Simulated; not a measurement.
# Collinear magnetic orders of Cr2CuSe4, part 2 of 2

Wanted: the moments of Cr2CuSe4 and the energy of each order that was tried.

Plane-wave spin-polarised DFT; first run at PBE with U = 3.5 eV on Cr d and U = 6 eV on Cu d; each input names its own settings.

So far, largest site moment (μB): step 2 (run 1 (ferro ++++++)) 3.07; step 3 (order 2, typed as antiferro ++−−+−) 2.99.

**4. Order 3, typed as ferri +++−+−**

Level of this step: PBE with U = 3.5 eV on Cr d and U = 6 eV on Cu d; plane-wave spin-polarised DFT, collinear, default PAW files, self-consistent single point.

The density is converged from the given moments; the state reached depends on that start.

To compare like with like, the orbital state of the lowest run so far is carried over.

Contents of input.yaml:

```yaml
crystal:
  lattice:
    - [0.0, 5.1685, 5.1685]
    - [5.1685, 0.0, 5.1685]
    - [5.1685, 5.1685, 0.0]
  atoms:
    - { symbol: Cr, position: [0.125, 0.125, 0.125], spin: 3.0 }
    - { symbol: Cr, position: [0.625, 0.125, 0.125], spin: 3.0 }
    - { symbol: Cr, position: [0.125, 0.125, 0.625], spin: 3.0 }
    - { symbol: Cr, position: [0.125, 0.625, 0.125], spin: -3.0 }
    - { symbol: Cu, position: [0.75, 0.75, 0.75], spin: 1.0 }
    - { symbol: Cu, position: [0.5, 0.5, 0.5], spin: -1.0 }
    - { symbol: Se, position: [0.88239, 0.88239, 0.88239] }
    - { symbol: Se, position: [0.89717, 0.36761, 0.36761] }
    - { symbol: Se, position: [0.88239, 0.88239, 0.35283] }
    - { symbol: Se, position: [0.36761, 0.89717, 0.36761] }
    - { symbol: Se, position: [0.35283, 0.88239, 0.88239] }
    - { symbol: Se, position: [0.36761, 0.36761, 0.36761] }
    - { symbol: Se, position: [0.88239, 0.35283, 0.88239] }
    - { symbol: Se, position: [0.36761, 0.36761, 0.89717] }
magnetization:
  spin_polarized: true
kpoints:
  mp_grid: { grid: [4, 4, 4] }
hamiltonian:
  xc: pbe
  hubbard:
    occupation_matrices:
      a0_more:
        matrix:
          - [0.5822, -0.0036, -0.0036, 0.0, -0.0072]
          - [-0.0036, 0.9807, 0.0011, -0.0063, -0.0011]
          - [-0.0036, 0.0011, 0.9807, 0.0063, -0.0011]
          - [0.0, -0.0063, 0.0063, 0.5822, 0.0]
          - [-0.0072, -0.0011, -0.0011, 0.0, 0.9807]
      a0_less:
        matrix:
          - [0.2567, -0.0004, -0.0004, 0.0, -0.0008]
          - [-0.0004, 0.0558, 0.0003, -0.0007, -0.0003]
          - [-0.0004, 0.0003, 0.0558, 0.0007, -0.0003]
          - [0.0, -0.0007, 0.0007, 0.2567, 0.0]
          - [-0.0008, -0.0003, -0.0003, 0.0, 0.0558]
      a1_more:
        matrix:
          - [0.5822, 0.0036, -0.0036, 0.0, 0.0072]
          - [0.0036, 0.9807, -0.0011, 0.0063, -0.0011]
          - [-0.0036, -0.0011, 0.9807, 0.0063, 0.0011]
          - [0.0, 0.0063, 0.0063, 0.5822, 0.0]
          - [0.0072, -0.0011, 0.0011, 0.0, 0.9807]
      a1_less:
        matrix:
          - [0.2567, 0.0004, -0.0004, 0.0, 0.0008]
          - [0.0004, 0.0558, -0.0003, 0.0007, -0.0003]
          - [-0.0004, -0.0003, 0.0558, 0.0007, 0.0003]
          - [0.0, 0.0007, 0.0007, 0.2567, 0.0]
          - [0.0008, -0.0003, 0.0003, 0.0, 0.0558]
      a2_more:
        matrix:
          - [0.5822, 0.0036, 0.0036, 0.0, -0.0072]
          - [0.0036, 0.9807, 0.0011, 0.0063, 0.0011]
          - [0.0036, 0.0011, 0.9807, -0.0063, 0.0011]
          - [0.0, 0.0063, -0.0063, 0.5822, 0.0]
          - [-0.0072, 0.0011, 0.0011, 0.0, 0.9807]
      a2_less:
        matrix:
          - [0.2567, 0.0004, 0.0004, 0.0, -0.0008]
          - [0.0004, 0.0558, 0.0003, 0.0007, 0.0003]
          - [0.0004, 0.0003, 0.0558, -0.0007, 0.0003]
          - [0.0, 0.0007, -0.0007, 0.2567, 0.0]
          - [-0.0008, 0.0003, 0.0003, 0.0, 0.0558]
      a3_more:
        matrix:
          - [0.5822, -0.0036, 0.0036, 0.0, 0.0072]
          - [-0.0036, 0.9807, -0.0011, -0.0063, 0.0011]
          - [0.0036, -0.0011, 0.9807, -0.0063, -0.0011]
          - [0.0, -0.0063, -0.0063, 0.5822, 0.0]
          - [0.0072, 0.0011, -0.0011, 0.0, 0.9807]
      a3_less:
        matrix:
          - [0.2567, -0.0004, 0.0004, 0.0, 0.0008]
          - [-0.0004, 0.0558, -0.0003, -0.0007, 0.0003]
          - [0.0004, -0.0003, 0.0558, -0.0007, -0.0003]
          - [0.0, -0.0007, -0.0007, 0.2567, 0.0]
          - [0.0008, 0.0003, -0.0003, 0.0, 0.0558]
      a4_more:
        matrix:
          - [0.9942, 0.0, 0.0, 0.0, 0.0]
          - [0.0, 0.9857, 0.0, 0.0, 0.0]
          - [0.0, 0.0, 0.9857, 0.0, 0.0]
          - [0.0, 0.0, 0.0, 0.9942, 0.0]
          - [0.0, 0.0, 0.0, 0.0, 0.9857]
      a4_less:
        matrix:
          - [0.9875, 0.0, 0.0, 0.0, 0.0]
          - [0.0, 0.9733, 0.0, 0.0, 0.0]
          - [0.0, 0.0, 0.9733, 0.0, 0.0]
          - [0.0, 0.0, 0.0, 0.9875, 0.0]
          - [0.0, 0.0, 0.0, 0.0, 0.9733]
      a5_more:
        matrix:
          - [0.9942, 0.0, 0.0, 0.0, 0.0]
          - [0.0, 0.9857, 0.0, 0.0, 0.0]
          - [0.0, 0.0, 0.9857, 0.0, 0.0]
          - [0.0, 0.0, 0.0, 0.9942, 0.0]
          - [0.0, 0.0, 0.0, 0.0, 0.9857]
      a5_less:
        matrix:
          - [0.9875, 0.0, 0.0, 0.0, 0.0]
          - [0.0, 0.9733, 0.0, 0.0, 0.0]
          - [0.0, 0.0, 0.9733, 0.0, 0.0]
          - [0.0, 0.0, 0.0, 0.9875, 0.0]
          - [0.0, 0.0, 0.0, 0.0, 0.9733]
    sites:
      - { site: 0, l: d, u_eff: 3.5, starting_ns: [{ spin: up, occupation_matrix: a0_more }, { spin: down, occupation_matrix: a0_less }] }
      - { site: 1, l: d, u_eff: 3.5, starting_ns: [{ spin: up, occupation_matrix: a1_more }, { spin: down, occupation_matrix: a1_less }] }
      - { site: 2, l: d, u_eff: 3.5, starting_ns: [{ spin: up, occupation_matrix: a2_more }, { spin: down, occupation_matrix: a2_less }] }
      - { site: 3, l: d, u_eff: 3.5, starting_ns: [{ spin: up, occupation_matrix: a3_less }, { spin: down, occupation_matrix: a3_more }] }
      - { site: 4, l: d, u_eff: 6.0, starting_ns: [{ spin: up, occupation_matrix: a4_more }, { spin: down, occupation_matrix: a4_less }] }
      - { site: 5, l: d, u_eff: 6.0, starting_ns: [{ spin: up, occupation_matrix: a5_less }, { spin: down, occupation_matrix: a5_more }] }
scf:
  occupations: { method: fermi_dirac, width: 0.1 }
  lower_state_search: "off"
checkpoint:
  write: ground.run
  compress: false
  write_wavefunctions: false
  write_every: 100000
```

The run is started by

```
dft run input.yaml --threads 4 --pin off --max-ram 15360MiB --backend cpu --events-out ev --progress --plain --runs-dir out
```

Numbers of over 12 decimals in the logs are rounded to 6 here.

Log:

```text
[...]
Crystal: 14 atoms, lattice volume = 276.136 Å³
Basis set: ecut = 420 eV, 5329 PW (Γ)
Bands: 142, of which v1, the nominal top of the filled ones, is band 111 counted from 1 (110 counted from 0)
Symmetry: 2 space group operations
k-points: 24 of 64 (time reversal used)
[...]
Starting moments: Σ|m| = 14 μB on 6 of 14 sites
[...]
Free energy (F): -70510.753083 eV
[...]
Internal energy: -70510.601937 eV  (E = F + TS)
E sigma→0 (E₀):  -70510.677510 eV
Entropy (-TS):   -0.151146 eV (-10.796 meV/atom)
Fermi energy:    9.888405 eV
[...]
--- Specified on-site occupations, and those of the state reported ---
  electrons in the specified blocks: 38.8300 specified, 38.8017 found
[...]
and 4 further, of a largest change up to 0.0102
Occupation matrices written to <dir>
[key lines of the parts left out:]
SCF converged after 19 iterations
Magnetization: 5.4139 μB (113.7070 up, 108.2930 down)
```

It took 81 s on 4 threads of Arm Neoverse V2, shared host; peak memory 2.1 GiB; 5.3 min of CPU time.

Site moment by atom:

```
atom  site moment (μB)
 Cr1              3.03
 Cr2              3.03
 Cr3              3.03
 Cr4             -2.96
 Cu5             -0.04
 Cu6             -0.04
 Se7             -0.09
 Se8             -0.09
 Se9             -0.09
Se10             -0.18
Se11             -0.09
Se12             -0.09
Se13             -0.18
Se14             -0.09
```

The run ends ferrimagnetic, with moments up to 3.03 μB; some typed moments fell under 0.15 μB, 19.4 meV an atom above the first run in free energy.

**5. Run 4 (ferri ++−−++)**

A self-consistent run from these starting moments shows which magnetic state they lead to.

The shells start from the occupation matrices of the lowest run so far, in the hope that the orders share one orbital state.

Changes to input.yaml since step 4:

```diff
@@ -8,6 +8,6 @@
     - { symbol: Cr, position: [0.625, 0.125, 0.125], spin: 3.0 }
-    - { symbol: Cr, position: [0.125, 0.125, 0.625], spin: 3.0 }
+    - { symbol: Cr, position: [0.125, 0.125, 0.625], spin: -3.0 }
     - { symbol: Cr, position: [0.125, 0.625, 0.125], spin: -3.0 }
     - { symbol: Cu, position: [0.75, 0.75, 0.75], spin: 1.0 }
-    - { symbol: Cu, position: [0.5, 0.5, 0.5], spin: -1.0 }
+    - { symbol: Cu, position: [0.5, 0.5, 0.5], spin: 1.0 }
     - { symbol: Se, position: [0.88239, 0.88239, 0.88239] }
@@ -115,6 +115,6 @@
       - { site: 1, l: d, u_eff: 3.5, starting_ns: [{ spin: up, occupation_matrix: a1_more }, { spin: down, occupation_matrix: a1_less }] }
-      - { site: 2, l: d, u_eff: 3.5, starting_ns: [{ spin: up, occupation_matrix: a2_more }, { spin: down, occupation_matrix: a2_less }] }
+      - { site: 2, l: d, u_eff: 3.5, starting_ns: [{ spin: up, occupation_matrix: a2_less }, { spin: down, occupation_matrix: a2_more }] }
       - { site: 3, l: d, u_eff: 3.5, starting_ns: [{ spin: up, occupation_matrix: a3_less }, { spin: down, occupation_matrix: a3_more }] }
       - { site: 4, l: d, u_eff: 6.0, starting_ns: [{ spin: up, occupation_matrix: a4_more }, { spin: down, occupation_matrix: a4_less }] }
-      - { site: 5, l: d, u_eff: 6.0, starting_ns: [{ spin: up, occupation_matrix: a5_less }, { spin: down, occupation_matrix: a5_more }] }
+      - { site: 5, l: d, u_eff: 6.0, starting_ns: [{ spin: up, occupation_matrix: a5_more }, { spin: down, occupation_matrix: a5_less }] }
 scf:
```

Log:

```text
[...]
Crystal: 14 atoms, lattice volume = 276.136 Å³
Basis set: ecut = 420 eV, 5329 PW (Γ)
Bands: 142, of which v1, the nominal top of the filled ones, is band 111 counted from 1 (110 counted from 0)
Symmetry: 4 space group operations
k-points: 24 of 64
[...]
Starting moments: Σ|m| = 14 μB on 6 of 14 sites
[...]
Free energy (F): -70510.657198 eV
[...]
Internal energy: -70510.488938 eV  (E = F + TS)
E sigma→0 (E₀):  -70510.573068 eV
Entropy (-TS):   -0.168260 eV (-12.019 meV/atom)
Fermi energy:    9.873222 eV
[...]
--- Specified on-site occupations, and those of the state reported ---
  electrons in the specified blocks: 38.8300 specified, 38.7908 found
[...]
and 4 further, of a largest change up to 0.0077
Occupation matrices written to <dir>
[key lines of the parts left out:]
SCF converged after 17 iterations
Magnetization: -0.0000 μB (111.0000 up, 111.0000 down)
```

It took 43 s on 4 threads; peak memory 2.2 GiB.

The run ends antiferromagnetic, with moments up to 2.99 μB; some typed moments fell under 0.15 μB, 26.2 meV an atom above the first run in free energy.

**6. Start 5: ferri +++−−−**

The shells start from the occupation matrices of the lowest run so far, in the hope that the orders share one orbital state.

Changes to input.yaml since step 5:

```diff
@@ -8,6 +8,6 @@
     - { symbol: Cr, position: [0.625, 0.125, 0.125], spin: 3.0 }
-    - { symbol: Cr, position: [0.125, 0.125, 0.625], spin: -3.0 }
+    - { symbol: Cr, position: [0.125, 0.125, 0.625], spin: 3.0 }
     - { symbol: Cr, position: [0.125, 0.625, 0.125], spin: -3.0 }
-    - { symbol: Cu, position: [0.75, 0.75, 0.75], spin: 1.0 }
-    - { symbol: Cu, position: [0.5, 0.5, 0.5], spin: 1.0 }
+    - { symbol: Cu, position: [0.75, 0.75, 0.75], spin: -1.0 }
+    - { symbol: Cu, position: [0.5, 0.5, 0.5], spin: -1.0 }
     - { symbol: Se, position: [0.88239, 0.88239, 0.88239] }
@@ -115,6 +115,6 @@
       - { site: 1, l: d, u_eff: 3.5, starting_ns: [{ spin: up, occupation_matrix: a1_more }, { spin: down, occupation_matrix: a1_less }] }
-      - { site: 2, l: d, u_eff: 3.5, starting_ns: [{ spin: up, occupation_matrix: a2_less }, { spin: down, occupation_matrix: a2_more }] }
+      - { site: 2, l: d, u_eff: 3.5, starting_ns: [{ spin: up, occupation_matrix: a2_more }, { spin: down, occupation_matrix: a2_less }] }
       - { site: 3, l: d, u_eff: 3.5, starting_ns: [{ spin: up, occupation_matrix: a3_less }, { spin: down, occupation_matrix: a3_more }] }
-      - { site: 4, l: d, u_eff: 6.0, starting_ns: [{ spin: up, occupation_matrix: a4_more }, { spin: down, occupation_matrix: a4_less }] }
-      - { site: 5, l: d, u_eff: 6.0, starting_ns: [{ spin: up, occupation_matrix: a5_more }, { spin: down, occupation_matrix: a5_less }] }
+      - { site: 4, l: d, u_eff: 6.0, starting_ns: [{ spin: up, occupation_matrix: a4_less }, { spin: down, occupation_matrix: a4_more }] }
+      - { site: 5, l: d, u_eff: 6.0, starting_ns: [{ spin: up, occupation_matrix: a5_less }, { spin: down, occupation_matrix: a5_more }] }
 scf:
```

Log:

```text
[...]
Crystal: 14 atoms, lattice volume = 276.136 Å³
Basis set: ecut = 420 eV, 5329 PW (Γ)
Bands: 142, of which v1, the nominal top of the filled ones, is band 111 counted from 1 (110 counted from 0)
Symmetry: 4 space group operations
k-points: 24 of 64
[...]
Starting moments: Σ|m| = 14 μB on 6 of 14 sites
[...]
Free energy (F): -70510.753083 eV
[...]
Internal energy: -70510.601935 eV  (E = F + TS)
E sigma→0 (E₀):  -70510.677509 eV
Entropy (-TS):   -0.151148 eV (-10.796 meV/atom)
Fermi energy:    9.888411 eV
[...]
--- Specified on-site occupations, and those of the state reported ---
  electrons in the specified blocks: 38.8300 specified, 38.8017 found
[...]
and 4 further, of a largest change up to 0.0034
Occupation matrices written to <dir>
[key lines of the parts left out:]
SCF converged after 20 iterations
Magnetization: 5.4140 μB (113.7070 up, 108.2930 down)
```

It took 60 s on 4 threads; peak memory 2.3 GiB.

The run ends ferrimagnetic, with moments up to 3.03 μB; some typed moments fell under 0.15 μB, 19.4 meV an atom above the first run in free energy.

**7. Ranking**

Lowest of the starts tried; no proof of the ground state; magnetic atoms are those with over 0.25 μB in the lowest state with moments; «order kept» is no where a typed moment turned over or fell under 0.15 μB. Ranking, by row:

```
     typed order        final state  order kept  energy over the lowest (meV an atom)  energy (meV a magnetic atom)  largest moment (μB)  net moment (μB a cell)  atoms
    ferro ++++++      ferromagnetic          no                                     0                             0                3.067                   11.02     14
    ferri +++---      ferrimagnetic          no                                 19.38                         67.83                 3.03                   5.414     14
    ferri +++-+-      ferrimagnetic          no                                 19.38                         67.83                 3.03                   5.414     14
antiferro ++--+-  antiferromagnetic          no                                 26.23                          91.8                2.994                       0     14
    ferri ++--++  antiferromagnetic          no                                 26.23                          91.8                2.994                       0     14
```

**8. Summary of results**

| Quantity | Value |
| --- | --- |
| lowest state found | ferromagnetic (typed ferro ++++++) |
| largest site moment in that state | 3.07 μB |
| net moment a cell in that state | 11.0 μB |
| next state | ferrimagnetic, 67.8 meV a magnetic atom higher |

**Reading.** Of the runs that finished, the ferromagnetic state from the start «ferro ++++++» lies lowest, with moments up to 3.07 μB, 68 meV a magnetic atom below the next, a ferrimagnetic state.

Caveats: Only free energies at a smearing of 0.1 eV are compared; with states at the Fermi level the differences shift at zero width. Only the starts of this study were tried; further patterns, canted and longer-period orders are not in the ranking. The cell is a database entry; whether it is the phase that this substance takes at low temperature was not checked, so the results belong to this structure alone. This state has no gap, for one spin at least. Whether the real crystal is a metal was not checked: correlation or a distortion that this level or cell lacks can open a gap in such compounds, and a U can create order in a metal.

[Logs and program files are shortened in this print: banners, set-up blocks, solver, clock and traceback lines can be left out without a mark of their own.]

[Logs are printed without paths, hosts, clocks, repeated set-up lines and the standing remarks that a program may print on its own settings, such as how far it seeks lower states.]

[Hosts, paths, dates, database ids (printed as entryN), source tags and the programs' standing remarks are cut or masked in the printed files.]

[Where a cell is said to come from a database of computed structures, the database is the Materials Project.]
